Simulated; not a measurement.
## V_Th in ThSiO4 (I4_1/amd), charge −1

Aim: the structure, spin and electronic states of V_Th in ThSiO4 (I4_1/amd) with charge −1. The model is a cell of 96 host atoms with 1 Th taken out.

Main program and level: unnamed code; plane-wave PAW DFT, PBEsol; relaxation and single points of a defect supercell at fixed charge in a uniform background.

## Step 1: Starting point

The cell holds 95 atoms: 15 Th, 16 Si and 64 O. Its edges and angles: a = 11.891 Å, b = 11.891 Å, c = 11.891 Å, α = 106.3°, β = 106.3°, γ = 116.0°. It derives from ThSiO4 (space group I4_1/amd). Nearest the centre at fractional (0.750, 0.750, 0.500): O94 at 2.36 Å, O79 at 2.36 Å, O89 at 2.36 Å, O82 at 2.36 Å, O56 at 2.45 Å, O48 at 2.45 Å, O88 at 2.45 Å, O81 at 2.45 Å. The cell carries charge −1.

Known beforehand: the electronic dielectric constant, (3.70, 3.70, 3.93), and the static one, (13.49, 13.49, 12.00), from a response run on this crystal (DFPT, PBEsol) at that run's own cell.

The cell's shortest repeat is 11.9 Å.

Spin is on, and the cell's moment is fixed at 1 μB.

## Step 2: Geometry, PBEsol

Each atom starts 0.05 Å or so off its site in a random direction: a symmetric start keeps its symmetry, and would miss off-centre moves and Jahn–Teller distortions. Forces are taken at the zone centre alone. The cell holds 1 electron more than the neutral one, with a uniform background that keeps it neutral on the whole. The electron count is odd, so at least one spin is unpaired; this run locks the moment at 1 μB.

Input file qm1_M1.relax/input.yaml:

```yaml
crystal:
  lattice:
    - [-3.56516472, 3.56516472, 3.15100378]
    - [3.56516472, -3.56516472, 3.15100378]
    - [3.56516472, 3.56516472, -3.15100378]
  atoms:
    - { symbol: Th, position: [0.5, 0.5, 0.0] }
    - { symbol: Th, position: [0.25, 0.75, 0.5] }
    - { symbol: Si, position: [0.0, 0.0, 0.0] }
    - { symbol: Si, position: [0.75, 0.25, 0.5] }
    - { symbol: O, position: [0.166937, 0.344175, 0.177237] }
    - { symbol: O, position: [0.7397, 0.416937, 0.322763] }
    - { symbol: O, position: [0.094175, 0.416937, 0.677237] }
    - { symbol: O, position: [0.166937, 0.9897, 0.822763] }
    - { symbol: O, position: [0.655825, 0.833063, 0.822763] }
    - { symbol: O, position: [0.583063, 0.2603, 0.677237] }
    - { symbol: O, position: [0.583063, 0.905825, 0.322763] }
    - { symbol: O, position: [0.0103, 0.833063, 0.177237] }
  supercell: [2, 2, 2]
  defects: [{ vacancy: 84 }]
total_charge: -1
basis:
  ecutwfc: 420
  xc_grid: 2
hamiltonian:
  xc: pbesol
  pseudopotentials: { kind: paw, paw: { folder: soft_1 }, xc_functional: pbe }
kpoints:
  mp_grid: { grid: [1, 1, 1] }
magnetization:
  spin_polarized: true
  initial_magnetization: 1
  spin_locking: { lock_magnetization: hard }
scf:
  occupations: { method: fixed }
  max_iter: 60
output:
  forces: true
  charged_corrections:
    epsilon: [3.7, 3.7, 3.93]
    static_epsilon: [13.49, 13.49, 12.0]
    defect_position: [0.75, 0.75, 0.5]
relax:
  f_tol: 0.02
  max_steps: 60
  random_displacement: { amplitude: 0.05, seed: 3246 }
checkpoint:
  write: "../qm1_M1.relax.run"
  compress: false
  write_wavefunctions: true
  write_every: 100000
```

Started as:

```bash
dft run input.yaml --threads 4 --pin off --max-ram 17899MiB --backend cpu --events-out ev --progress --plain --runs-dir out
```

Numbers of over 12 decimals in the logs are rounded to 6 here.

Output:

```text
[... repeated set-up lines and file paths are left out, and long positions are rounded to six places ...]
Engine: dft, aarch64-unknown-linux-gnu
Pseudopotentials: kind: paw
Pseudopotential: Th, paw, valence charge 12, recommended cutoff 420 eV (normal), soft_1/Th.paw
Pseudopotential: Si, paw, valence charge 4, recommended cutoff 420 eV (normal), soft_1/Si.paw
Pseudopotential: O, paw, valence charge 6, recommended cutoff 420 eV (normal), soft_1/O.paw
Functional definition: PBEsol
  exchange = pbesol_x
  correlation = pbesol_c
Crystal: 95 atoms, lattice volume = 1281.617 Å³
Basis set: ecut = 420 eV, 25017 PW (Γ), exchange–correlation on 160×160×160 points (8 copies of the dense FFT grid, shifted against one another)
Bands: 410, of which v1, the nominal top of the filled ones, is band 315 counted from 1 (314 counted from 0)
Symmetry: 1 space group operations
k-points: 1
Non-local potential: Th, projectors of the file, l = 0: 3, l = 1: 2, l = 2: 2, l = 3: 3
Non-local potential: Si, projectors of the file, l = 0: 2, l = 1: 2, l = 2: 1
Non-local potential: O, projectors of the file, l = 0: 2, l = 1: 2, l = 2: 1
PAW form: soft (Blöchl's): semilocal exchange-correlation on the pseudo side does not see the compensation charge
PAW frozen core: Th, regenerated for the run's functional, and the local potential with it (the file was generated under x = pbe(κ = 0.804, μ = 0.219515), c = pbe(β = 0.066725))
PAW frozen core: Si, regenerated for the run's functional, and the local potential with it (the file was generated under x = pbe(κ = 0.804, μ = 0.219515), c = pbe(β = 0.066725))
PAW frozen core: O, regenerated for the run's functional, and the local potential with it (the file was generated under x = pbe(κ = 0.804, μ = 0.219515), c = pbe(β = 0.066725))
PAW one-centre angular grid: Th, 590 points (default); XC on 64 Gauss nodes
PAW one-centre angular grid: Si, 110 points (default); XC on 64 Gauss nodes
PAW one-centre angular grid: O, 110 points (default); XC on 64 Gauss nodes
Initial density: superposition of atomic densities (chi_scale 0.1, normalization cell, long waves kept (reshape's long-wave potential 0.44 eV rms))
Starting moments: Σ|m| = 1 μB on 95 of 95 sites
Initial wavefunctions: pseudopotential atomic-orbital guess
Functional: x = pbesol(κ = 0.804, μ = 0.123457), c = pbesol(β = 0.046)
SCF iter   1: F=—  HF=-241924.064729 eV  |F-HF|=—  |Δ(HF+E_count)|=         —  Δρ=3.68e-2 (↑3.47e-2 ↓3.68e-2)  dr2=1.13e2  dr2_m=4.48e-1  M=1.000 μB ∫|m|=1.074 μB  β_m=0.30  ethr=3.10e-3  ⟨swp⟩=4.0  Hψ=2654  notcnv=0  defer=178
preconditioner: auto → Resta (q_TF=auto, 2.423 Å⁻¹)  ε∞=5.8  [insulator: Δε(μ)=0.038 eV  Ē_g=11.588 eV  n_scr=296 (ndim 8)  ℏωp=25.4 eV  f_vac=0.003  ε∞_Penn≈5.8]
spin=Collinear: Resta preconditioning applied to the charge; magnetization (m = ρ↑ − ρ↓) channel mixes plain (no charge-response kernel on spin).
SCF iter   2: F=—  HF=-241909.742768 eV  |F-HF|=—  |Δ(HF+E_count)|=    1.43e1  Δρ=2.64e-2 (↑2.57e-2 ↓2.64e-2)  dr2=5.52e1  dr2_m=1.49e-1  M=1.000 μB ∫|m|=1.087 μB  β_m=0.47  ethr=3.10e-3  ⟨swp⟩=3.0  Hψ=1345  notcnv=0  defer=185
SCF iter   3: F=—  HF=-241904.493838 eV  |F-HF|=—  |Δ(HF+E_count)|=    5.25e0  Δρ=3.30e-2 (↑2.40e-2 ↓3.30e-2)  dr2=6.05e1  dr2_m=6.64e-1  M=1.000 μB ∫|m|=1.168 μB  β_m=0.44  ethr=3.10e-3  ⟨swp⟩=4.0  Hψ=1406  notcnv=0  defer=182
SCF iter   4: F=—  HF=-241900.728402 eV  |F-HF|=—  |Δ(HF+E_count)|=    3.77e0  Δρ=2.82e-2 (↑2.07e-2 ↓2.82e-2)  dr2=4.70e1  dr2_m=5.82e-1  M=1.000 μB ∫|m|=1.136 μB  β_m=0.36  ethr=3.10e-3  ⟨swp⟩=3.5  Hψ=1365  notcnv=0  defer=184
SCF iter   5: F=—  HF=-241898.160775 eV  |F-HF|=—  |Δ(HF+E_count)|=    2.57e0  Δρ=1.76e-2 (↑1.44e-2 ↓1.76e-2)  dr2=1.76e1  dr2_m=1.57e-1  M=1.000 μB ∫|m|=1.114 μB  β_m=0.39  ethr=3.10e-3  ⟨swp⟩=2.0  Hψ=1148  notcnv=0  defer=183
SCF iter   6: F=—  HF=-241897.571365 eV  |F-HF|=—  |Δ(HF+E_count)|=   5.89e-1  Δρ=1.34e-2 (↑1.19e-2 ↓1.34e-2)  dr2=1.09e1  dr2_m=8.20e-2  M=1.000 μB ∫|m|=1.170 μB  β_m=0.39  ethr=2.79e-3  ⟨swp⟩=2.0  Hψ=1022  notcnv=0  defer=182
SCF iter   7: F=—  HF=-241897.778815 eV  |F-HF|=—  |Δ(HF+E_count)|=   2.07e-1  Δρ=1.59e-2 (↑1.37e-2 ↓1.59e-2)  dr2=1.41e1  dr2_m=2.01e-1  M=1.000 μB ∫|m|=1.266 μB  β_m=0.31  ethr=1.73e-3  ⟨swp⟩=2.0  Hψ=1026  notcnv=0  defer=182
SCF iter   8: F=—  HF=-241897.429124 eV  |F-HF|=—  |Δ(HF+E_count)|=   3.50e-1  Δρ=1.18e-2 (↑1.10e-2 ↓1.18e-2)  dr2=9.83e0  dr2_m=1.04e-1  M=1.000 μB ∫|m|=1.309 μB  β_m=0.25  ethr=1.73e-3  ⟨swp⟩=2.0  Hψ=664  notcnv=0  defer=180
SCF iter   9: F=—  HF=-241897.229367 eV  |F-HF|=—  |Δ(HF+E_count)|=   2.00e-1  Δρ=9.22e-3 (↑8.52e-3 ↓9.22e-3)  dr2=4.31e0  dr2_m=8.95e-2  M=1.000 μB ∫|m|=1.207 μB  β_m=0.38  ethr=1.56e-3  ⟨swp⟩=2.0  Hψ=842  notcnv=0  defer=180
SCF iter  10: F=—  HF=-241897.320081 eV  |F-HF|=—  |Δ(HF+E_count)|=   9.07e-2  Δρ=8.25e-3 (↑7.43e-3 ↓8.25e-3)  dr2=3.92e0  dr2_m=3.20e-2  M=1.000 μB ∫|m|=1.238 μB  β_m=0.35  ethr=6.85e-4  ⟨swp⟩=3.0  Hψ=681  notcnv=0  defer=186
SCF iter  11: F=—  HF=-241897.336655 eV  |F-HF|=—  |Δ(HF+E_count)|=   1.66e-2  Δρ=8.33e-3 (↑8.11e-3 ↓8.33e-3)  dr2=4.84e0  dr2_m=3.77e-2  M=1.000 μB ∫|m|=1.332 μB  β_m=0.29  ethr=6.23e-4  ⟨swp⟩=2.0  Hψ=665  notcnv=0  defer=183
SCF iter  12: F=—  HF=-241897.199727 eV  |F-HF|=—  |Δ(HF+E_count)|=   1.37e-1  Δρ=8.30e-3 (↑6.91e-3 ↓8.30e-3)  dr2=3.57e0  dr2_m=3.83e-2  M=1.000 μB ∫|m|=1.395 μB  β_m=0.28  ethr=6.23e-4  ⟨swp⟩=2.0  Hψ=843  notcnv=0  defer=182
SCF iter  13: F=—  HF=-241897.198109 eV  |F-HF|=—  |Δ(HF+E_count)|=   1.62e-3  Δρ=7.56e-3 (↑7.10e-3 ↓7.56e-3)  dr2=3.65e0  dr2_m=3.30e-2  M=1.000 μB ∫|m|=1.311 μB  β_m=0.47  ethr=5.67e-4  ⟨swp⟩=1.0  Hψ=641  notcnv=0  defer=180
SCF iter  14: F=—  HF=-241897.214149 eV  |F-HF|=—  |Δ(HF+E_count)|=   1.60e-2  Δρ=5.21e-3 (↑5.16e-3 ↓5.21e-3)  dr2=1.47e0  dr2_m=1.87e-2  M=1.000 μB ∫|m|=1.295 μB  β_m=0.37  ethr=5.67e-4  ⟨swp⟩=2.0  Hψ=657  notcnv=0  defer=180
SCF iter  15: F=—  HF=-241897.188146 eV  |F-HF|=—  |Δ(HF+E_count)|=   2.60e-2  Δρ=5.91e-3 (↑4.34e-3 ↓5.91e-3)  dr2=5.23e-1  dr2_m=1.91e-1  M=1.000 μB ∫|m|=2.372 μB  β_m=0.27  ethr=2.33e-4  ⟨swp⟩=2.0  Hψ=644  notcnv=0  defer=184
SCF iter  16: F=—  HF=-241897.203051 eV  |F-HF|=—  |Δ(HF+E_count)|=   1.49e-2  Δρ=5.67e-3 (↑4.60e-3 ↓5.67e-3)  dr2=4.64e-1  dr2_m=2.23e-1  M=1.000 μB ∫|m|=2.590 μB  β_m=0.34  ethr=8.31e-5  ⟨swp⟩=2.0  Hψ=741  notcnv=0  defer=186
SCF iter  17: F=—  HF=-241897.255502 eV  |F-HF|=—  |Δ(HF+E_count)|=   5.25e-2  Δρ=5.73e-3 (↑3.95e-3 ↓5.73e-3)  dr2=6.73e-1  dr2_m=1.53e-1  M=1.000 μB ∫|m|=2.588 μB  β_m=0.17  ethr=7.38e-5  ⟨swp⟩=2.5  Hψ=896  notcnv=0  defer=185
[...]
SCF iter   8: F=—  HF=-241900.325973 eV  |F-HF|=—  |Δ(HF+E_count)|=   2.52e-5  Δρ=1.98e-4 (↑4.38e-5 ↓1.98e-4)  dr2=7.92e-4  dr2_m=1.13e-4  M=1.000 μB ∫|m|=2.767 μB  β_m=0.34  ethr=4.79e-8  ⟨swp⟩=2.0  Hψ=1119  notcnv=0  defer=178
SCF iter   9: F=—  HF=-241900.325950 eV  |F-HF|=—  |Δ(HF+E_count)|=   2.29e-5  Δρ=7.02e-5 (↑1.15e-5 ↓7.02e-5)  dr2=8.73e-5  dr2_m=1.44e-5  M=1.000 μB ∫|m|=2.766 μB  β_m=0.36  ethr=4.79e-8  ⟨swp⟩=1.0  Hψ=642  notcnv=0  defer=178
SCF iter  10: F=—  HF=-241900.327914 eV  |F-HF|=—  |Δ(HF+E_count)|=   1.96e-3  Δρ=2.42e-5 (↑7.24e-6 ↓2.42e-5)  dr2=8.80e-6  dr2_m=1.76e-6  M=1.000 μB ∫|m|=2.766 μB  β_m=0.68  ethr=1.39e-8  ⟨swp⟩=1.0  Hψ=820  notcnv=0  defer=178
SCF iter  11: F=—  HF=-241900.327915 eV  |F-HF|=—  |Δ(HF+E_count)|=   8.09e-7  Δρ=3.49e-5 (↑5.53e-6 ↓3.49e-5)  dr2=2.45e-5  dr2_m=3.23e-6  M=1.000 μB ∫|m|=2.766 μB  β_m=0.45  ethr=1.40e-9  ⟨swp⟩=2.0  Hψ=838  notcnv=0  defer=178  recentre
SCF iter  12: F=—  HF=-241900.327914 eV  |F-HF|=—  |Δ(HF+E_count)|=   8.13e-7  Δρ=1.39e-5 (↑1.86e-6 ↓1.39e-5)  dr2=3.29e-6  dr2_m=5.48e-7  M=1.000 μB ∫|m|=2.766 μB  β_m=0.34  ethr=1.40e-9  ⟨swp⟩=2.0  Hψ=860  notcnv=0  defer=178
iter 13 did not close the SCF: its close was put off for a magnetic moment that had not settled (scf_convergence_deferred on its scf_iter line)
SCF iter  13: F=-241900.327914 eV  HF=-241900.327914 eV  |F-HF|=1.34e-8  |Δ(HF+E_count)|=   6.94e-8  Δρ=9.91e-7 (↑9.91e-7 ↓8.85e-7)  dr2=4.21e-8  dr2_m=2.46e-9  M=1.000 μB ∫|m|=2.766 μB  β_m=0.35  ethr=1.59e-11  ⟨swp⟩=3.0  Hψ=2449  notcnv=0
iter 14 did not close the SCF: its close was put off for a magnetic moment that had not settled (scf_convergence_deferred on its scf_iter line)
SCF iter  14: F=-241900.327914 eV  HF=-241900.327914 eV  |F-HF|=7.28e-9  |Δ(HF+E_count)|=   3.43e-9  Δρ=8.97e-7 (↑7.18e-7 ↓8.97e-7)  dr2=2.60e-8  dr2_m=3.15e-9  M=1.000 μB ∫|m|=2.766 μB  β_m=0.38  ethr=6.70e-12  ⟨swp⟩=2.0  Hψ=1783  notcnv=0
iter 15 did not close the SCF: its close was put off for a magnetic moment that had not settled (scf_convergence_deferred on its scf_iter line)
SCF iter  15: F=-241900.327914 eV  HF=-241900.327914 eV  |F-HF|=1.44e-8  |Δ(HF+E_count)|=   3.61e-9  Δρ=7.91e-7 (↑7.91e-7 ↓6.59e-7)  dr2=2.57e-8  dr2_m=2.04e-9  M=1.000 μB ∫|m|=2.766 μB  β_m=0.35  ethr=4.13e-12  ⟨swp⟩=1.5  Hψ=1875  notcnv=0
SCF iter  16: F=-241900.327914 eV  HF=-241900.327914 eV  |F-HF|=4.07e-9  |Δ(HF+E_count)|=   2.85e-9  Δρ=5.08e-7 (↑1.74e-7 ↓5.08e-7)  dr2=6.33e-9  dr2_m=7.41e-10  M=1.000 μB ∫|m|=2.766 μB  ethr=4.09e-12  ⟨swp⟩=2.0  Hψ=1776  notcnv=0
SCF 16 converged in 16 iterations: F = -241900.327914 eV  dr2 = 6.33e-9
relax step  16: F+E_penalty+E_count = -241900.32791363 eV  Δ(F+E_penalty+E_count) = -2.499e-4 eV  max|allowed force component| = 7.505e-3 eV/Å  Δτ_max = 0.0067 Å  (16 SCF iters, accepted)
NSCF: frozen V_eff on 1 k-points
the band table was solved once a step of the walk had ended and its energy, with any forces and stress, was formed, with the checks that follow a solve (3829 applications of the Hamiltonian). They found nothing against the state; [...]
SCF converged after 16 iterations
Stability checked in part: among states of this total moment the steps that led to this state did not find it unstable. No probe was made; neither looks for a lower state of another moment (fixed_total_moment; see scf.lower_state_search)
Magnetization: 1.0000 μB (315.0000 up, 314.0000 down)
Absolute magnetization: 2.7782 μB (∫|ρ↑−ρ↓|, with the PAW one-centre terms)
Spin contamination: 0.9001 ħ² per cell (⟨S²⟩ above its minimum at these occupations)
Per-site moments (μB) at R_I (Å): [(9.995614894718587e-5, 0.966803), (-0.0014856, 0.969354), (0.000113833, 0.675835), [... 92 left out ...]
Free energy (F): -241900.327914 eV
Harris-Foulkes:  -241900.327914 eV  (|F-HF|=4.07e-9)
Internal energy: -241900.327914 eV  (E = F + TS)
E sigma→0 (E₀):  -241900.327914 eV
Fermi energy:    7.142212 (↑ 7.076578, ↓ 7.156999) eV
--- Per-component energies (eV) ---
  E_band       = -1057.595592
  E_kinetic    = 14967.890490
  E_local      = -31550.925041  (includes V_loc(G=0)·N_el)
  E_nonlocal   = 5977.773304
  E_hartree    = 11209.594987
  E_xc         = -14383.947615
  E_vxc        = -9330.096836  (∫ρ·V_xc dr)
  E_paw        = -193115.082213  (= ΣΔE_a)
  E_vpaw       = -3541.478604  (= ΣTr[D̂ρ^β])
  E_aug_tail   = 0.050301  (compensation charges beyond the density's cutoff)
  E_ewald      = -35010.502126
  E_core_change = 4.819999  (= ΣΔE_core)
  E_smearing   = -0.000000  (= −TS)
  E_closure    = -0.000000  (closes the sum)
  E_deformation_potential = -16.934417  (in the stress; not in F)
  Σ components = -241900.327914   (vs F -241900.327914, Δ=0.00e0)
--- Forces (eV/Å), atoms counted from 1 ---
  atom   1  Th     0.00015241    -0.00022595    -0.00500555
  atom   2  Th    -0.00142771    -0.00283504    -0.00294137
  [... 12 atoms left out ...]
  atom  15  Si     0.00096295     0.00179724     0.00066842
  [... 32 atoms left out ...]
  atom  48  O     -0.00060985    -0.00015260     0.00085182
  [... 7 atoms left out ...]
  atom  56  O      0.00068345    -0.00009922    -0.00317860
  [... 22 atoms left out ...]
  atom  79  O     -0.00190503     0.00176351     0.00037320
  [... 1 atom left out ...]
  atom  81  O     -0.00012448    -0.00075820     0.00101353
  atom  82  O     -0.00058848     0.00029286    -0.00013569
  [... 3 atoms left out ...]
  atom  86  Si     0.00047044    -0.00095412     0.00389232
  [... 1 atom left out ...]
  atom  88  O     -0.00247884     0.00089150    -0.00333526
  atom  89  O      0.00141248    -0.00082794     0.00023372
  [... 4 atoms left out ...]
  atom  94  O      0.00031650    -0.00029046    -0.00045651
  [... 1 atom left out ...]
  max |Σ_I F_I| component: 2.55e-5 eV/Å
--- Charged-cell corrections in eV (Makov–Payne, q = -1.000 e, ε = [13.490, 13.490, 12.000]) ---
  F (periodic)     = -241900.327914  (uncorrected; the corrections below are reported, never added to it)
  E_corr1          = +0.147555  (monopole, q²α_M/2ε̄L, of the cell on which ε is isotropic)
  F Makov-Payne    = -241900.180358  (F + E_corr1; no measured alignment; for a localised charge, not one spread in a band: unchecked)
  no potential alignment in this run, which stands beside a crystal: run the host's input off dft write-host-input, and read the two finished runs by dft place-levels (neither reads a slab, a wire or a sheet, whose cell leaves a vacuum)
--- Band table (eV) ---
  k-point 0 ↑: bands = ["-29.5075", "-29.4923", "-29.4831", "-29.4701", [... 402 left out ...] "13.2543", "13.2688", "13.2800", "13.2927"]
  k-point 0 ↓: bands = ["-29.5062", "-29.4934", "-29.4773", "-29.4685", [... 402 left out ...] "13.2606", "13.2644", "13.2829", "13.2953"]
--- Relaxed structure (16 steps of the walk, 12 accepted, 0 SCFs on fresh bases) ---
  F+E_penalty+E_count = -241900.32791363 eV   max|allowed force component| = 7.505e-3 eV/Å
  atoms:
    - { symbol: Th, position: [0.250728, 0.249360, 0.000492] }
    - { symbol: Th, position: [0.123243, 0.372852, 0.249889] }
    [... 12 atoms left out ...]
    - { symbol: Si, position: [0.002254, 0.002004, 0.500038] }
    [... 32 atoms left out ...]
    - { symbol: O, position: [0.017400, 0.925764, 0.590860] }
    [... 7 atoms left out ...]
    - { symbol: O, position: [0.571966, 0.475563, 0.407272] }
    [... 22 atoms left out ...]
    - { symbol: O, position: [0.537171, 0.707965, 0.332399] }
    [... 1 atom left out ...]
    - { symbol: O, position: [0.835196, 0.926333, 0.409239] }
    - { symbol: O, position: [0.793458, 0.622612, 0.328736] }
    [... 3 atoms left out ...]
    - { symbol: Si, position: [0.500678, 0.500421, 0.500055] }
    [... 1 atom left out ...]
    - { symbol: O, position: [0.568551, 0.664480, 0.592831] }
    - { symbol: O, position: [0.875859, 0.704584, 0.667718] }
    [... 4 atoms left out ...]
    - { symbol: O, position: [0.794217, 0.964494, 0.671384] }
    [... 1 atom left out ...]
```

Wall time 10 min (4 threads of Arm Neoverse V2, shared host); peak memory 3.1 GiB; 39 min of CPU time.

Relaxation path:

| step | energy less that of the first step (eV) | largest force component (eV/Å) |
| --- | --- | --- |
| 1 | 0.0000 | 3.9743 |
| 2 | -1.7903 | 2.2509 |
| 3 | -2.9583 | 0.2269 |
| 4 | -2.9855 | 0.1612 |
| 5 | -2.9936 | 0.1263 |
| 6 | -2.9978 | 0.0972 |
| 7 | -2.9996 | 0.0701 |
| 8 | -3.0013 | 0.0585 |
| 9 | -3.0030 | 0.0666 |
| 10 | -2.9966 | 0.2235 |
| 11 | -3.0047 | 0.0513 |
| 12 | -2.9986 | 0.1854 |
| 13 | -3.0046 | 0.0807 |
| 14 | -3.0060 | 0.0144 |
| 15 | -3.0059 | 0.0547 |
| 16 | -3.0063 | 0.0075 |

Relaxation steps 10, 12, 13, 15 were tried and not accepted.

The atoms that moved most (Å, from the sites as typed, ahead of the random displacement, the mean shift of all atoms taken out):

| atom | dx | dy | dz | length |
| --- | --- | --- | --- | --- |
| O88 | 0.084 | -0.024 | -0.165 | 0.187 |
| O56 | -0.083 | 0.024 | -0.165 | 0.186 |
| Th85 | -0.142 | -0.004 | 0.062 | 0.155 |
| Th50 | 0.142 | 0.004 | 0.062 | 0.155 |
| O82 | -0.136 | -0.005 | 0.030 | 0.140 |
| O94 | 0.136 | 0.006 | 0.030 | 0.140 |
| Th38 | -0.003 | -0.108 | -0.081 | 0.135 |
| Th74 | 0.003 | 0.107 | -0.081 | 0.134 |

The largest force component ends at 0.0075 eV/Å, within the tolerance of 0.02 eV/Å. The energy fell by 3.01 eV, counted from the randomly displaced start.

Neighbours of the ideal centre at the end:

| atom | distance (Å) |
| --- | --- |
| O79 | 2.475 |
| O89 | 2.479 |
| O94 | 2.498 |
| O82 | 2.501 |
| O81 | 2.571 |
| O48 | 2.573 |
| O88 | 2.637 |
| O56 | 2.638 |

[end of part 1 of 2]

[Logs are printed without paths, hosts, clocks, repeated set-up lines and the standing remarks that a program may print on its own settings, such as how far it seeks lower states.]

[Hosts, paths, dates, database ids (printed as entryN), source tags and the programs' standing remarks are cut or masked in the printed files.]

[A defect's name tells the site on which it was built; relaxed atoms can leave that site.]

[For some hosts the program warned that the k-mesh of the response run may be too coarse for force constants and the static dielectric constant; such warnings are not shown here.]
